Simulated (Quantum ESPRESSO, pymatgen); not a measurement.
# Mo3Os: a ladder of relaxations against experiment, part 2 of 2

The experiment: a structure determination of Mo3Os (Journal of Low Temperature Physics 57 529 1984; from the Crystallography Open Database) gives coordinates of symmetry Pm-3n and, in the standard setting, a = 4.9680 Å; the temperature isn't stated. Of 1 other database entry left by a screen for date, conditions and known doubts (one for each paper, copies merged, outliers from papers on other subjects dropped), 1 agrees within 0.3 % on the edges; its volume differs by +0.1 %. The calculations give a static lattice, without the thermal and zero-point expansion that the measured cell holds, so a cell somewhat smaller than measured can be the better one. How near does each level of theory come, and at what cost?

Plane-wave DFT relaxations.

So far, conv a (Å): step 2 (PBEsol, the base run (Quantum ESPRESSO, GBRV 1.5 ultrasoft)) 4.94; step 3 (LDA) 4.91; step 4 (vdW-DF-cx) 4.95; step 5 (rVV10) 5.02.

**6. rev-vdW-DF2**

Level of this step: DFT, rev-vdW-DF2, plane waves, GBRV 1.5 ultrasoft potentials, scalar-relativistic, no spin, cell and ions relaxed at zero pressure, no thermal or zero-point expansion (Quantum ESPRESSO).

rev-vdW-DF2 pairs the second vdW-DF kernel with a softer exchange; it runs on the PBE potentials.

Input file pw.in:

```
&control
  calculation = 'vc-relax'
  pseudo_dir = './'
  outdir = './tmp'
  disk_io = 'none'
  tstress = .true.
  tprnfor = .true.
  forc_conv_thr = 3.89e-04
  etot_conv_thr = 1.0e-4
  nstep = 60
/
&system
  ibrav = 0
  nat = 8
  ntyp = 2
  ecutwfc = 40
  ecutrho = 240
  occupations = 'smearing'
  smearing = 'fd'
  degauss = 0.00367
  input_dft = 'vdw-df2-b86r'
/
&electrons
  conv_thr = 4.0e-08
  mixing_beta = 0.4
  electron_maxstep = 120
/
&ions
/
&cell
  press_conv_thr = 0.15
/
ATOMIC_SPECIES
  Mo 95.950 mo_pbe_v1.uspp.F.UPF
  Os 190.230 os_pbe_v1.2.uspp.F.UPF
CELL_PARAMETERS angstrom
  4.96800000 0.00000000 0.00000000
  0.00000000 4.96800000 0.00000000
  0.00000000 0.00000000 4.96800000
ATOMIC_POSITIONS crystal
  Mo 0.25000000 0.00000000 0.50000000
  Mo 0.50000000 0.75000000 0.00000000
  Mo 0.75000000 0.00000000 0.50000000
  Mo 0.50000000 0.25000000 0.00000000
  Mo 0.00000000 0.50000000 0.75000000
  Mo 0.00000000 0.50000000 0.25000000
  Os 0.00000000 0.00000000 0.00000000
  Os 0.50000000 0.50000000 0.50000000
K_POINTS automatic
  7 7 7 0 0 0
```

The run is started by

```bash
OMP_NUM_THREADS=1 mpirun -n 8 pw.x -nk 8 -in pw.in > pw.x.log
```

The program printed:

```text
[banner, memory and clock lines left out]
Program PWSCF v.7.5 starts

          URL

     IMPORTANT: XC functional enforced from input :
     Exchange-correlation= VDW-DF2-B86R
                           (   1   4  26   0   2   0   0)
     Any further DFT definition will be discarded
     Please, verify this is what you really want

     Message from routine setup:
     using ibrav=0 with symmetry is DISCOURAGED, use correct ibrav instead

[...]
Message from routine punch:
     Nothing written, as per user request (disk_io='none')

     [... timings left out ...]
Note: The following floating-point exceptions are signalling: IEEE_UNDERFLOW_FLAG
Note: The following floating-point exceptions are signalling: IEEE_UNDERFLOW_FLAG
Note: The following floating-point exceptions are signalling: IEEE_UNDERFLOW_FLAG
[...]
Note: The following floating-point exceptions are signalling: IEEE_UNDERFLOW_FLAG
Note: The following floating-point exceptions are signalling: IEEE_UNDERFLOW_FLAG
[key lines of the parts left out:]
!    total energy              =   -1233.60945790 Ry
the Fermi energy is    22.1823 ev
convergence has been achieved in  11 iterations
```

It took 99 s on 8 MPI ranks of Arm Neoverse V1, shared host; peak memory 1.5 GiB.

Conventional cell: a = 4.9679 Å (0.00 %); volume 15.326 Å³ an atom.

rev-vdW-DF2: volume error 0.0 %, against -1.7 % for PBEsol; the edges move by 0.58 % at most.

**7. PBEsol (QE, PseudoDojo)**

Quantum ESPRESSO runs PBEsol again with another set of potentials, PseudoDojo 0.4.1 norm-conserving, and a cutoff of 1143 eV that wasn't tested.

pw.in: that of step 6 with these lines changed.

```diff
@@ -15,4 +15,4 @@
   ntyp = 2
-  ecutwfc = 40
-  ecutrho = 240
+  ecutwfc = 84
+  ecutrho = 336
   occupations = 'smearing'
@@ -20,3 +20,2 @@
   degauss = 0.00367
-  input_dft = 'vdw-df2-b86r'
 /
@@ -33,4 +32,4 @@
 ATOMIC_SPECIES
-  Mo 95.950 mo_pbe_v1.uspp.F.UPF
-  Os 190.230 os_pbe_v1.2.uspp.F.UPF
+  Mo 95.950 Mo.upf
+  Os 190.230 Os.upf
 CELL_PARAMETERS angstrom
```

The program printed:

```text
[banner, memory and clock lines left out]
Program PWSCF v.7.5 starts

          URL

     Message from routine setup:
     using ibrav=0 with symmetry is DISCOURAGED, use correct ibrav instead

     G-vector sticks info

     bravais-lattice index     =            0
     lattice parameter (alat)  =       9.3882  a.u.
     unit-cell volume          =     827.4492 (a.u.)^3
     number of atoms/cell      =            8
[...]
Total force =     0.000000     Total SCF correction =     0.000000

     Computing stress (Cartesian axis) and pressure

          total   stress  (Ry/bohr**3)                   (kbar)     P=       -0.01
[...]
0.00000000  -0.00000008   0.00000000            0.00       -0.01        0.00
   0.00000000   0.00000000  -0.00000008            0.00        0.00       -0.01

     Message from routine punch:
     Nothing written, as per user request (disk_io='none')

     [... timings left out ...]
[key lines of the parts left out:]
!    total energy              =   -1247.96850170 Ry
the Fermi energy is    22.4626 ev
convergence has been achieved in  14 iterations
```

Wall time 4.4 min (8 MPI ranks); peak memory 1.5 GiB.

Conventional cell: a = 4.9438 Å (-0.49 %); volume 15.104 Å³ an atom.

PBEsol (QE, PseudoDojo): volume error -1.5 %, against -1.7 % for PBEsol; the edges move by 0.09 % at most.

**8. PBEsol-D3(BJ)**

A dispersion term is added to PBEsol, to see how much it pulls the cell in.

pw.in: that of step 7 with these lines changed.

```diff
@@ -15,4 +15,4 @@
   ntyp = 2
-  ecutwfc = 84
-  ecutrho = 336
+  ecutwfc = 40
+  ecutrho = 240
   occupations = 'smearing'
@@ -20,2 +20,5 @@
   degauss = 0.00367
+  vdw_corr = 'dft-d3'
+  dftd3_version = 4
+  dftd3_threebody = .false.
 /
@@ -32,4 +35,4 @@
 ATOMIC_SPECIES
-  Mo 95.950 Mo.upf
-  Os 190.230 Os.upf
+  Mo 95.950 mo_pbesol_v1.uspp.F.UPF
+  Os 190.230 os_pbesol_v1.2.uspp.F.UPF
 CELL_PARAMETERS angstrom
```

The program printed:

```text
[banner, memory and clock lines left out]
Program PWSCF v.7.5 starts

          URL

     Message from routine setup:
     using ibrav=0 with symmetry is DISCOURAGED, use correct ibrav instead

     G-vector sticks info

     bravais-lattice index     =            0
     lattice parameter (alat)  =       9.3882  a.u.
     unit-cell volume          =     827.4492 (a.u.)^3
     number of atoms/cell      =            8
[...]
Message from routine punch:
     Nothing written, as per user request (disk_io='none')

     [... timings left out ...]
Note: The following floating-point exceptions are signalling: IEEE_UNDERFLOW_FLAG
Note: The following floating-point exceptions are signalling: IEEE_UNDERFLOW_FLAG
Note: The following floating-point exceptions are signalling: IEEE_UNDERFLOW_FLAG
[...]
Note: The following floating-point exceptions are signalling: IEEE_UNDERFLOW_FLAG
Note: The following floating-point exceptions are signalling: IEEE_UNDERFLOW_FLAG
[key lines of the parts left out:]
!    total energy              =   -1233.59826645 Ry
the Fermi energy is    23.2188 ev
convergence has been achieved in  13 iterations
```

It took 2.2 min on 8 MPI ranks; peak memory 1.4 GiB; 18 min of CPU time.

Conventional cell: a = 4.8996 Å (-1.38 %); volume 14.703 Å³ an atom.

PBEsol-D3(BJ): volume error -4.1 %, against -1.7 % for PBEsol; the edges move by 0.80 % at most.

**9. All runs together**

```csv
run,Δa (%),ΔV (%),wall time
PBEsol,-0.58,-1.7,1.8 min
LDA,-1.09,-3.2,1.9 min
vdW-DF-cx,-0.40,-1.2,2.3 min
rVV10,+1.11,+3.4,2.4 min
rev-vdW-DF2,0.00,0.0,99 s
"PBEsol (QE, PseudoDojo)",-0.49,-1.5,4.4 min
PBEsol-D3(BJ),-1.38,-4.1,2.2 min
```

Quantum ESPRESSO times are on 8 MPI ranks of Arm Neoverse V1, shared host.

**10. What came out**

```
measured volume                            : 15.327 Å³ an atom
range over the levels shown, base settings : -4.1 to +3.4 %
a, rev-vdW-DF2                             : 4.9679 Å (measured 4.9680 Å)
```

What this shows: Among the levels shown here at base settings, second runs of a level in another program or with other potentials apart, nearest the measured volume is rev-vdW-DF2 (0.0 %) and furthest PBEsol-D3(BJ) (-4.1 %). Thermal and zero-point motion add to the measured volume, from a few tenths of a percent in stiff or open networks to a few percent in soft salts, soft metals and crystals of the lightest elements, and a static lattice lacks it, so the fair target lies somewhat below the measured value, by an amount that wasn't calculated. The order among levels that lie close together is therefore not settled, and convergence was looked at for the base level at most. PBEsol adds 1.5 points of volume to LDA, and both lie below the measurement. Dispersion changes the volume by -2.4 points in PBEsol-D3(BJ). PBEsol (QE, PseudoDojo) lands +0.3 points from the PBEsol run with GBRV potentials; its own cutoff and mesh weren't tested. No run shown here has spin-orbit coupling, which can matter for elements this heavy. Among the Quantum ESPRESSO levels shown, wall times run from 99 s (rev-vdW-DF2) to 2.4 min (rVV10); they depend on the number of relaxation steps and on a shared host as well as on the functional. The series held 8 more runs that this account leaves out, of which 2 used unsound settings on purpose. Their results may lie outside the ranges given here.

[Logs are printed without paths, hosts, clocks, repeated set-up lines and the standing remarks that a program may print on its own settings, such as how far it seeks lower states.]

[Hosts, paths, dates, database ids (printed as entryN), source tags and the programs' standing remarks are cut or masked in the printed files.]

[Quantum ESPRESSO's closing line is left out.]
